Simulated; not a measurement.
**Collinear magnetic orders of CrTe4Au**

Wanted: the moments of CrTe4Au and the energy of each order that was tried.

Main program and level: unnamed code; LDA with U = 2.1 eV on Cr d; plane-wave spin-polarised DFT, collinear, default PAW files, self-consistent single point.

### 1. Starting point

It takes space group P2/m (No. 10, monoclinic). The conventional cell has a = 5.608 Å, b = 4.042 Å, c = 7.573 Å, α = 90.00°, β = 91.10°, γ = 90.00°. Cr has 6 Te at 2.75 to 2.77 Å nearest. Te has 2 Au at 2.69 Å and 1 Cr at 2.75 Å nearest. Nearest to Te lie 2 Cr at 2.77 Å and 1 Te at 2.85 Å and 1 Au at 3.32 Å. Nearest to Au lie 6 Te at 2.69 to 3.32 Å. Farther neighbours and most contacts between anions are not listed.

Structure file:

```cif
data_structure
_symmetry_space_group_name_H-M 'P2/m'
_symmetry_Int_Tables_number 10
_cell_length_a 5.6079
_cell_length_b 4.0416
_cell_length_c 7.5731
_cell_angle_alpha 90.000
_cell_angle_beta 91.096
_cell_angle_gamma 90.000
_cell_volume 171.61
loop_
_atom_site_label
_atom_site_type_symbol
_atom_site_symmetry_multiplicity
_atom_site_Wyckoff_symbol
_atom_site_fract_x
_atom_site_fract_y
_atom_site_fract_z
_atom_site_occupancy
Cr1 Cr 1 f 0.00000 0.50000 0.50000 1
Te1 Te 2 n 0.78514 0.50000 0.17000 1
Te2 Te 2 m 0.70269 0.00000 0.61606 1
Au1 Au 1 a 0.00000 0.00000 0.00000 1
```

### 2. Run 1 (ferro +)

A self-consistent run from these starting moments shows which magnetic state they lead to.

All moments start parallel, the simplest order.

Contents of input.yaml:

```yaml
crystal:
  lattice:
    - [5.6078991734, 0.0, 0.0]
    - [0.0, 4.04164281, 0.0]
    - [-0.1448778543, 0.0, 7.5716833563]
  atoms:
    - { symbol: Cr, position: [0.0, 0.5, 0.5], spin: 3.0 }
    - { symbol: Te, position: [0.78514469, 0.5, 0.16999537] }
    - { symbol: Te, position: [0.70268527, 0.0, 0.61605974] }
    - { symbol: Te, position: [0.21485531, 0.5, 0.83000463] }
    - { symbol: Te, position: [0.29731473, 0.0, 0.38394026] }
    - { symbol: Au, position: [0.0, 0.0, 0.0] }
magnetization:
  spin_polarized: true
kpoints:
  mp_grid: { grid: [6, 8, 4] }
hamiltonian:
  xc: lda
  hubbard:
    sites: [{ species: Cr, l: d, u_eff: 2.1 }]
    projectors: ortho-atomic
scf:
  occupations: { method: fermi_dirac, width: 0.05 }
checkpoint:
  write: ground.run
  compress: false
  write_wavefunctions: false
  write_every: 100000
```

The run is started by

```
> dft run input.yaml --threads 4 --pin off --max-ram 8192MiB --backend cpu --events-out ev --progress --plain --runs-dir out
```

Numbers of over 12 decimals in the logs are rounded to 6 here.

What it wrote:

```text
Engine: dft, aarch64-unknown-linux-gnu
Pseudopotentials: kind: paw
Pseudopotential: Cr, paw, valence charge 14, recommended cutoff 420 eV (normal), Cr.paw
Pseudopotential: Te, paw, valence charge 16, recommended cutoff 420 eV (normal), Te.paw
Pseudopotential: Au, paw, valence charge 19, recommended cutoff 420 eV (normal), Au.paw
Functional definition: SPW92
  exchange = slater_x
  correlation = pw_c
Crystal: 6 atoms, lattice volume = 171.613 Å³
Basis set: ecut = 420 eV, 3389 PW (Γ)
Bands: 60, of which v1, the nominal top of the filled ones, is band 49 counted from 1 (48 counted from 0)
Symmetry: 4 space group operations
Space group: P2/m (ITA 10), of the structure as read, at distance tolerance 5.6e-5 Å
Magnetic group: BNS 10.42 (UNI 49), of the structure as read, at distance tolerance 5.6e-5 Å
k-points: 70 of 192
Non-local potential: Cr, projectors of the file, l = 0: 3, l = 1: 2, l = 2: 3, l = 3: 1
Non-local potential: Te, projectors of the file, l = 0: 2, l = 1: 2, l = 2: 2, l = 3: 2
Non-local potential: Au, projectors of the file, l = 0: 3, l = 1: 2, l = 2: 2, l = 3: 1
PAW form: soft (Blöchl's): semilocal exchange-correlation on the pseudo side does not see the compensation charge
PAW frozen core: Cr, regenerated for the run's functional, and the local potential with it (the file was generated under x = pbe(κ = 0.804, μ = 0.219515), c = pbe(β = 0.066725))
PAW frozen core: Te, regenerated for the run's functional, and the local potential with it (the file was generated under x = pbe(κ = 0.804, μ = 0.219515), c = pbe(β = 0.066725))
PAW frozen core: Au, regenerated for the run's functional, and the local potential with it (the file was generated under x = pbe(κ = 0.804, μ = 0.219515), c = pbe(β = 0.066725))
PAW one-centre angular grid: Cr, 590 points (default); XC on 64 Gauss nodes
PAW one-centre angular grid: Te, 590 points (default); XC on 64 Gauss nodes
PAW one-centre angular grid: Au, 590 points (default); XC on 64 Gauss nodes
Initial density: superposition of atomic densities (chi_scale 0.1, normalization cell, long waves kept (reshape's long-wave potential 0.33 eV rms))
Starting moments: Σ|m| = 3 μB on 1 of 6 sites
Initial wavefunctions: pseudopotential atomic-orbital guess
Functional: x = slater, c = lda
SCF iter   1: F=—  HF=-43513.770448 eV  |F-HF|=—  |Δ(HF+E_count)|=         —  Δρ=1.84e-1 (↑1.37e-1 ↓1.84e-1)  dr2=5.05e2  dr2_m=2.89e0  M=1.299 μB ∫|m|=1.796 μB  β_m=0.30  ethr=3.10e-3  ⟨swp⟩=7.2  Hψ=32923  notcnv=0  defer=23
preconditioner: auto → Kerker (q_TF=auto, 2.481 Å⁻¹)  [metal: Δε(μ)=0.008 eV  Ē_g=7.867 eV  σ=0.050 eV  W_gap=0.04  n_scr=42 (ndim 8)  ℏωp=18.1 eV  f_vac=0.039  D(μ)=6.45/eV (n_scr^D=52)]
spin=Collinear: Kerker preconditioning applied to the charge; magnetization (m = ρ↑ − ρ↓) channel mixes plain (no charge-response kernel on spin).
SCF iter   2: F=—  HF=-43503.843993 eV  |F-HF|=—  |Δ(HF+E_count)|=    9.93e0  Δρ=1.51e-1 (↑1.51e-1 ↓5.60e-2)  dr2=8.79e1  dr2_m=3.91e0  M=0.646 μB ∫|m|=1.102 μB  β_m=0.30  ethr=3.10e-3  ⟨swp⟩=4.7  Hψ=22543  notcnv=0  defer=339
SCF iter   3: F=—  HF=-43495.820043 eV  |F-HF|=—  |Δ(HF+E_count)|=    8.02e0  Δρ=2.87e-2 (↑2.38e-2 ↓2.87e-2)  dr2=4.90e0  dr2_m=5.59e-1  M=2.641 μB ∫|m|=3.202 μB  β_m=1.00  ethr=3.10e-3  ⟨swp⟩=3.9  Hψ=19349  notcnv=0  defer=522
SCF iter   4: F=—  HF=-43495.759212 eV  |F-HF|=—  |Δ(HF+E_count)|=   6.08e-2  Δρ=1.45e-2 (↑1.45e-2 ↓1.43e-2)  dr2=3.26e0  dr2_m=1.18e-1  M=2.926 μB ∫|m|=3.676 μB  β_m=1.00  ethr=3.10e-3  ⟨swp⟩=2.1  Hψ=10291  notcnv=0  defer=517
SCF iter   5: F=—  HF=-43495.510263 eV  |F-HF|=—  |Δ(HF+E_count)|=   2.49e-1  Δρ=1.13e-2 (↑1.13e-2 ↓5.98e-3)  dr2=1.18e0  dr2_m=5.37e-2  M=3.049 μB ∫|m|=3.926 μB  β_m=0.30  ethr=3.10e-3  ⟨swp⟩=2.7  Hψ=16343  notcnv=0  defer=518
Mixer restart at iter 5: flushing history
spin-set hold released at iteration 5 (site moments contracting): the magnetisation degrees of freedom join the quasi-Newton model from the next iteration; the mixer history was flushed
SCF iter   6: F=—  HF=-43495.608452 eV  |F-HF|=—  |Δ(HF+E_count)|=   9.82e-2  Δρ=5.53e-3 (↑4.32e-3 ↓5.53e-3)  dr2=4.85e-1  dr2_m=1.69e-2  M=3.041 μB ∫|m|=3.935 μB  β_m=0.49  ethr=1.22e-3  ⟨swp⟩=2.4  Hψ=10329  notcnv=0  defer=481
SCF iter   7: F=—  HF=-43495.759022 eV  |F-HF|=—  |Δ(HF+E_count)|=   1.51e-1  Δρ=1.13e-2 (↑1.13e-2 ↓1.89e-3)  dr2=5.88e-1  dr2_m=4.80e-2  M=3.085 μB ∫|m|=4.103 μB  β_m=0.44  ethr=5.00e-4  ⟨swp⟩=2.3  Hψ=12624  notcnv=0  defer=481
SCF iter   8: F=—  HF=-43495.728150 eV  |F-HF|=—  |Δ(HF+E_count)|=   3.09e-2  Δρ=2.52e-3 (↑2.52e-3 ↓1.79e-3)  dr2=9.58e-2  dr2_m=4.23e-3  M=3.067 μB ∫|m|=4.125 μB  β_m=0.60  ethr=5.00e-4  ⟨swp⟩=2.8  Hψ=10548  notcnv=0  defer=452
SCF iter   9: F=—  HF=-43495.714212 eV  |F-HF|=—  |Δ(HF+E_count)|=   1.39e-2  Δρ=1.01e-3 (↑1.01e-3 ↓7.33e-4)  dr2=3.13e-2  dr2_m=3.25e-4  M=3.067 μB ∫|m|=4.162 μB  β_m=0.80  ethr=9.88e-5  ⟨swp⟩=2.1  Hψ=9032  notcnv=0  defer=449
[...]
SCF iter  13: F=—  HF=-43495.709123 eV  |F-HF|=—  |Δ(HF+E_count)|=   3.02e-7  Δρ=4.70e-5 (↑4.70e-5 ↓2.67e-5)  dr2=1.51e-5  dr2_m=2.06e-7  M=3.064 μB ∫|m|=4.169 μB  β_m=0.96  ethr=3.39e-8  ⟨swp⟩=2.0  Hψ=11019  notcnv=0  defer=445
SCF iter  14: F=—  HF=-43495.709121 eV  |F-HF|=—  |Δ(HF+E_count)|=   1.78e-6  Δρ=1.77e-5 (↑1.77e-5 ↓7.01e-6)  dr2=9.28e-7  dr2_m=1.63e-7  M=3.064 μB ∫|m|=4.169 μB  β_m=0.98  ethr=1.56e-8  ⟨swp⟩=2.0  Hψ=9369  notcnv=0  defer=445
SCF iter  15: F=—  HF=-43495.709121 eV  |F-HF|=—  |Δ(HF+E_count)|=   1.67e-7  Δρ=2.06e-5 (↑2.06e-5 ↓4.29e-6)  dr2=1.42e-6  dr2_m=1.16e-7  M=3.064 μB ∫|m|=4.169 μB  β_m=0.98  ethr=9.57e-10  ⟨swp⟩=2.2  Hψ=10949  notcnv=0  defer=445
iter 16 met the thresholds in force, and the SCF goes on: an eigenvalue changes by 0.83 meV, over its tolerance of 0.50 meV (output.eigenvalues, Limitations)
SCF iter  16: F=-43495.709121 eV  HF=-43495.709121 eV  |F-HF|=3.73e-8  |Δ(HF+E_count)|=   1.37e-7  Δρ=2.74e-6 (↑2.74e-6 ↓2.44e-6)  dr2=6.14e-8  dr2_m=1.84e-9  M=3.064 μB ∫|m|=4.169 μB  β_m=0.93  ethr=1.03e-10  ⟨swp⟩=1.4  Hψ=23037  notcnv=0
iter 17 met the thresholds in force, and the SCF goes on: an eigenvalue changes by 0.98 meV, over its tolerance of 0.50 meV (output.eigenvalues, Limitations)
SCF iter  17: F=-43495.709121 eV  HF=-43495.709121 eV  |F-HF|=2.66e-8  |Δ(HF+E_count)|=   4.93e-9  Δρ=2.62e-6 (↑2.62e-6 ↓1.12e-6)  dr2=3.20e-8  dr2_m=1.10e-9  M=3.064 μB ∫|m|=4.169 μB  β_m=1.00  ethr=6.34e-11  ⟨swp⟩=1.0  Hψ=23701  notcnv=0
Mixer restart at iter 17: flushing history
SCF iter  18: F=-43495.709119 eV  HF=-43495.709121 eV  |F-HF|=1.62e-6  |Δ(HF+E_count)|=   1.73e-7  Δρ=1.86e-5 (↑1.86e-5 ↓6.13e-6)  dr2=1.69e-6  dr2_m=6.51e-8  M=3.064 μB ∫|m|=4.170 μB  β_m=1.00  ethr=3.30e-11  ⟨swp⟩=2.8  Hψ=15423  notcnv=0  defer=446  κ⁻¹=1.0e0(r=1)
SCF iter  19: F=-43495.709121 eV  HF=-43495.709121 eV  |F-HF|=1.13e-8  |Δ(HF+E_count)|=   1.74e-7  Δρ=8.05e-7 (↑8.05e-7 ↓6.47e-7)  dr2=1.26e-8  dr2_m=3.26e-11  M=3.064 μB ∫|m|=4.169 μB  ethr=3.30e-11  ⟨swp⟩=1.2  Hψ=24271  notcnv=0
SCF 1 converged in 19 iterations: F = -43495.709121 eV  dr2 = 1.26e-8
  greatest PAW one-centre occupation: 1.003 electrons in one spin orbital (limit 2), on the Au atom at site 5 (counted from 0), in its partial waves of l = 0
SCF converged after 19 iterations
an eigenvalue changed by more than its tolerance at an iteration that met the thresholds in force, so the SCF went on 2 times, its first undamped step at iteration 17: the last check found none over its tolerance
Magnetization: 3.0638 μB (50.0319 up, 46.9681 down)
Absolute magnetization: 4.1757 μB (∫|ρ↑−ρ↓|, with the PAW one-centre terms)
Spin contamination: 0.3518 ħ² per cell (⟨S²⟩ above its minimum at these occupations)
Per-site moments (μB) at R_I (Å): [(3.253263, 1.135858), (-0.049927, 1.110858), (-0.109795, 1.144063), (-0.049927, 1.110858), (-0.109795, 1.144063), (0.00782293, 1.110858)]
Free energy (F): -43495.709121 eV
Harris-Foulkes:  -43495.709121 eV  (|F-HF|=1.13e-8)
Internal energy: -43495.699767 eV  (E = F + TS)
E sigma→0 (E₀):  -43495.704444 eV
Entropy (-TS):   -0.009354 eV (-1.559 meV/atom)
Fermi energy:    9.717164 eV
--- Per-component energies (eV) ---
  E_band       = -1684.439236
  E_kinetic    = 1671.601428
  E_local      = -9949.660074  (includes V_loc(G=0)·N_el)
  E_nonlocal   = -1051.170258
  E_hartree    = 5329.321945
  E_xc         = -857.973333
  E_vxc        = -868.733415  (∫ρ·V_xc dr)
  E_hubbard    = 1.096510  (on-site DFT+U / exact-exchange correction)
  E_vhub       = -2.974890  (the Hubbard potential's part of the band-sum identity)
  E_paw        = -28607.769973  (= ΣΔE_a)
  E_vpaw       = -2142.153414  (= ΣTr[D̂ρ^β])
  E_aug_tail   = 0.000940  (compensation charges beyond the density's cutoff)
  E_ewald      = -10034.749439
  E_core_change = 3.602487  (= ΣΔE_core)
  E_smearing   = -0.009354  (= −TS)
  E_closure    = 0.000000  (closes the sum)
  Σ components = -43495.709121   (vs F -43495.709121, Δ=0.00e0)
Occupation matrices written to <dir>
```

Wall time 52 s (4 threads of Arm Neoverse V1, shared host); peak memory 1.4 GiB.

Site moment by atom:

| atom | site moment (μB) |
| --- | --- |
| Cr1 | 3.25 |
| Te2 | -0.05 |
| Te3 | -0.11 |
| Te4 | -0.05 |
| Te5 | -0.11 |
| Au6 | 0.01 |

The run ends ferromagnetic, with moments up to 3.25 μB.

### 3. Order 2, typed as antiferro q=(1/2,1/2,0) +−

Wavevectors q are in fractions of the reciprocal vectors of the first cell as typed.

Opposed moments come next.

To compare like with like, the orbital state of the lowest run so far is carried over.

This order needs a doubled cell of 12 atoms.

Contents of input.yaml:

```yaml
crystal:
  lattice:
    - [11.2157983468, 0.0, 0.0]
    - [5.6078991734, 4.04164281, 0.0]
    - [-0.1448778543, 0.0, 7.5716833563]
  atoms:
    - { symbol: Cr, position: [0.75, 0.5, 0.5], spin: 3.0 }
    - { symbol: Cr, position: [0.25, 0.5, 0.5], spin: -3.0 }
    - { symbol: Te, position: [0.142572345, 0.5, 0.16999537] }
    - { symbol: Te, position: [0.642572345, 0.5, 0.16999537] }
    - { symbol: Te, position: [0.351342635, 0.0, 0.61605974] }
    - { symbol: Te, position: [0.851342635, 0.0, 0.61605974] }
    - { symbol: Te, position: [0.857427655, 0.5, 0.83000463] }
    - { symbol: Te, position: [0.357427655, 0.5, 0.83000463] }
    - { symbol: Te, position: [0.148657365, 0.0, 0.38394026] }
    - { symbol: Te, position: [0.648657365, 0.0, 0.38394026] }
    - { symbol: Au, position: [0.0, 0.0, 0.0] }
    - { symbol: Au, position: [0.5, 0.0, 0.0] }
magnetization:
  spin_polarized: true
kpoints:
  mp_grid: { grid: [4, 8, 4] }
hamiltonian:
  xc: lda
  hubbard:
    occupation_matrices:
      a0_more:
        matrix:
          - [0.793, 0.1558, 0.0, -0.0225, 0.0]
          - [0.1558, 0.8482, 0.0, 0.0269, 0.0]
          - [0.0, 0.0, 0.929, 0.0, -0.1073]
          - [-0.0225, 0.0269, 0.0, 0.9749, 0.0]
          - [0.0, 0.0, -0.1073, 0.0, 0.7063]
      a0_less:
        matrix:
          - [0.1788, -0.0999, 0.0, 0.0242, 0.0]
          - [-0.0999, 0.1318, 0.0, -0.0069, 0.0]
          - [0.0, 0.0, 0.0745, 0.0, 0.0743]
          - [0.0242, -0.0069, 0.0, 0.0556, 0.0]
          - [0.0, 0.0, 0.0743, 0.0, 0.2298]
    sites:
      - { site: 0, l: d, u_eff: 2.1, starting_ns: [{ spin: up, occupation_matrix: a0_more }, { spin: down, occupation_matrix: a0_less }] }
      - { site: 1, l: d, u_eff: 2.1, starting_ns: [{ spin: up, occupation_matrix: a0_less }, { spin: down, occupation_matrix: a0_more }] }
    projectors: ortho-atomic
scf:
  occupations: { method: fermi_dirac, width: 0.05 }
  lower_state_search: "off"
checkpoint:
  write: ground.run
  compress: false
  write_wavefunctions: false
  write_every: 100000
```

What it wrote:

```text
[...]
Crystal: 12 atoms, lattice volume = 343.226 Å³
Basis set: ecut = 420 eV, 6745 PW (Γ)
Bands: 120, of which v1, the nominal top of the filled ones, is band 97 counted from 1 (96 counted from 0)
Symmetry: 4 space group operations
[...]
k-points: 46 of 128
[...]
Starting moments: Σ|m| = 6 μB on 2 of 12 sites
Starting magnetic order: antiferromagnet; a translation exchanges its spin sublattices: spin-degenerate at every k-point
[...]
the translation (0.5, 0, 0) carries every atom to within crystal.symmetry.tolerance of an atom of its element with the starting moment reversed, but both spin channels are solved: the dense FFT box has an odd point count along it
SCF iter   1: F=—  HF=-87026.117371 eV  |F-HF|=—  |Δ(HF+E_count)|=         —  Δρ=1.62e-1 (↑1.62e-1 ↓1.62e-1)  dr2=1.01e3  dr2_m=5.89e0  M=-0.000 μB ∫|m|=2.992 μB  β_m=0.30  ethr=3.10e-3  ⟨swp⟩=6.4  Hψ=42006  notcnv=0  defer=311
[...]
SCF iter  17: F=-86991.376341 eV  HF=-86991.376341 eV  |F-HF|=5.58e-8  |Δ(HF+E_count)|=   6.62e-8  Δρ=2.07e-6 (↑1.87e-6 ↓2.07e-6)  dr2=7.57e-8  dr2_m=1.95e-9  M=-0.000 μB ∫|m|=8.149 μB  ethr=5.15e-11  ⟨swp⟩=2.0  Hψ=26257  notcnv=0
SCF 1 converged in 17 iterations: F = -86991.376341 eV  dr2 = 7.57e-8
[...]
SCF converged after 17 iterations
Magnetization: -0.0000 μB (97.0000 up, 97.0000 down)
Absolute magnetization: 8.1687 μB (∫|ρ↑−ρ↓|, with the PAW one-centre terms)
[...]
Per-site moments (μB) at R_I (Å): [(3.233299, 1.135858), (-3.233303, 1.135858), (0.064308, 1.110858), (-0.064308, 1.110858), (1.0451640762499286e-7, 1.144063), (1.0451640756317944e-7, 1.144063), (-0.064308, 1.110858), (0.064308, 1.110858), (1.045164075928779e-7, 1.144063), (1.045164073653684e-7, 1.144063), (-4.8039838739520744e-9, 1.110858), (-4.803983744152025e-9, 1.110858)]
Free energy (F): -86991.376341 eV
[...]
Internal energy: -86991.360223 eV  (E = F + TS)
E sigma→0 (E₀):  -86991.368282 eV
Entropy (-TS):   -0.016118 eV (-1.343 meV/atom)
Fermi energy:    9.715689 eV
[...]
--- Specified on-site occupations, and those of the state reported ---
  electrons in the specified blocks: 9.8438 specified, 9.8390 found
  site 0 (l=d) ↑: largest change of an orbital's occupation 0.0147; electrons 4.2514 specified, 4.2453 found; spectral distance 0.0158
  site 1 (l=d) ↓: largest change of an orbital's occupation 0.0147; electrons 4.2514 specified, 4.2453 found; spectral distance 0.0158
[...]
Occupation matrices written to <dir>
```

The job ended after 1.9 min (4 threads; peak memory 3.3 GiB; 7.6 min of CPU time).

Site moment by atom:

```csv
atom,site moment (μB)
Cr1,3.23
Cr2,-3.23
Te3,0.06
Te4,-0.06
Te5,0.00
Te6,0.00
Te7,-0.06
Te8,0.06
Te9,0.00
Te10,0.00
Au11,0.00
Au12,0.00
```

The run ends antiferromagnetic, with moments up to 3.23 μB, 3.49 meV an atom above the first run in free energy.

### 4. Start 3: antiferro q=(1/2,0,0) +−

The density is converged from the given moments; the state reached depends on that start.

To compare like with like, the orbital state of the lowest run so far is carried over.

The cell is doubled to 12 atoms to hold this order.

This run holds the same structure in another cell (b 6.913 → 4.042 Å, α 90.9 → 90.0°, γ 35.8 → 90.0°).

input.yaml, the sections that differ from step 3:

```yaml
crystal:
  lattice:
    - [11.2157983468, 0.0, 0.0]
    - [0.0, 4.04164281, 0.0]
    - [-0.1448778543, 0.0, 7.5716833563]
  atoms:
    - { symbol: Cr, position: [0.0, 0.5, 0.5], spin: 3.0 }
    - { symbol: Cr, position: [0.5, 0.5, 0.5], spin: -3.0 }
    - { symbol: Te, position: [0.392572345, 0.5, 0.16999537] }
    - { symbol: Te, position: [0.892572345, 0.5, 0.16999537] }
    - { symbol: Te, position: [0.351342635, 0.0, 0.61605974] }
    - { symbol: Te, position: [0.851342635, 0.0, 0.61605974] }
    - { symbol: Te, position: [0.107427655, 0.5, 0.83000463] }
    - { symbol: Te, position: [0.607427655, 0.5, 0.83000463] }
    - { symbol: Te, position: [0.148657365, 0.0, 0.38394026] }
    - { symbol: Te, position: [0.648657365, 0.0, 0.38394026] }
    - { symbol: Au, position: [0.0, 0.0, 0.0] }
    - { symbol: Au, position: [0.5, 0.0, 0.0] }
kpoints:
  mp_grid: { grid: [3, 8, 4] }
# magnetization, hamiltonian, scf, checkpoint: as in step 3
```

What it wrote:

```text
[...]
Crystal: 12 atoms, lattice volume = 343.226 Å³
Basis set: ecut = 420 eV, 6747 PW (Γ)
Bands: 120, of which v1, the nominal top of the filled ones, is band 97 counted from 1 (96 counted from 0)
Symmetry: 4 space group operations
[...]
k-points: 35 of 96
[...]
Starting moments: Σ|m| = 6 μB on 2 of 12 sites
[...]
Free energy (F): -86991.502710 eV
[...]
Internal energy: -86991.482106 eV  (E = F + TS)
E sigma→0 (E₀):  -86991.492408 eV
Entropy (-TS):   -0.020603 eV (-1.717 meV/atom)
Fermi energy:    9.725852 eV
[...]
--- Specified on-site occupations, and those of the state reported ---
  electrons in the specified blocks: 9.8438 specified, 9.8428 found
[...]
Occupation matrices written to <dir>
[key lines of the parts left out:]
SCF converged after 18 iterations
Magnetization: -0.0000 μB (97.0000 up, 97.0000 down)
```

Wall time 85 s (4 threads); peak memory 2.7 GiB; 5.6 min of CPU time.

Site moment by atom:

```csv
atom,site moment (μB)
Cr1,3.30
Cr2,-3.30
Te3,0.05
Te4,-0.05
Te5,0.12
Te6,-0.12
Te7,-0.05
Te8,0.05
Te9,-0.12
Te10,0.12
Au11,0.00
Au12,0.00
```

The run ends antiferromagnetic, with moments up to 3.30 μB, 7.04 meV an atom below the first run in free energy.

(Part 1 of 2 ends here.)

[Logs and program files are shortened in this print: banners, set-up blocks, solver, clock and traceback lines can be left out without a mark of their own.]

[Logs are printed without paths, hosts, clocks, repeated set-up lines and the standing remarks that a program may print on its own settings, such as how far it seeks lower states.]

[Hosts, paths, dates, database ids (printed as entryN), source tags and the programs' standing remarks are cut or masked in the printed files.]

[Where a cell is said to come from a database of computed structures, the database is the Materials Project.]
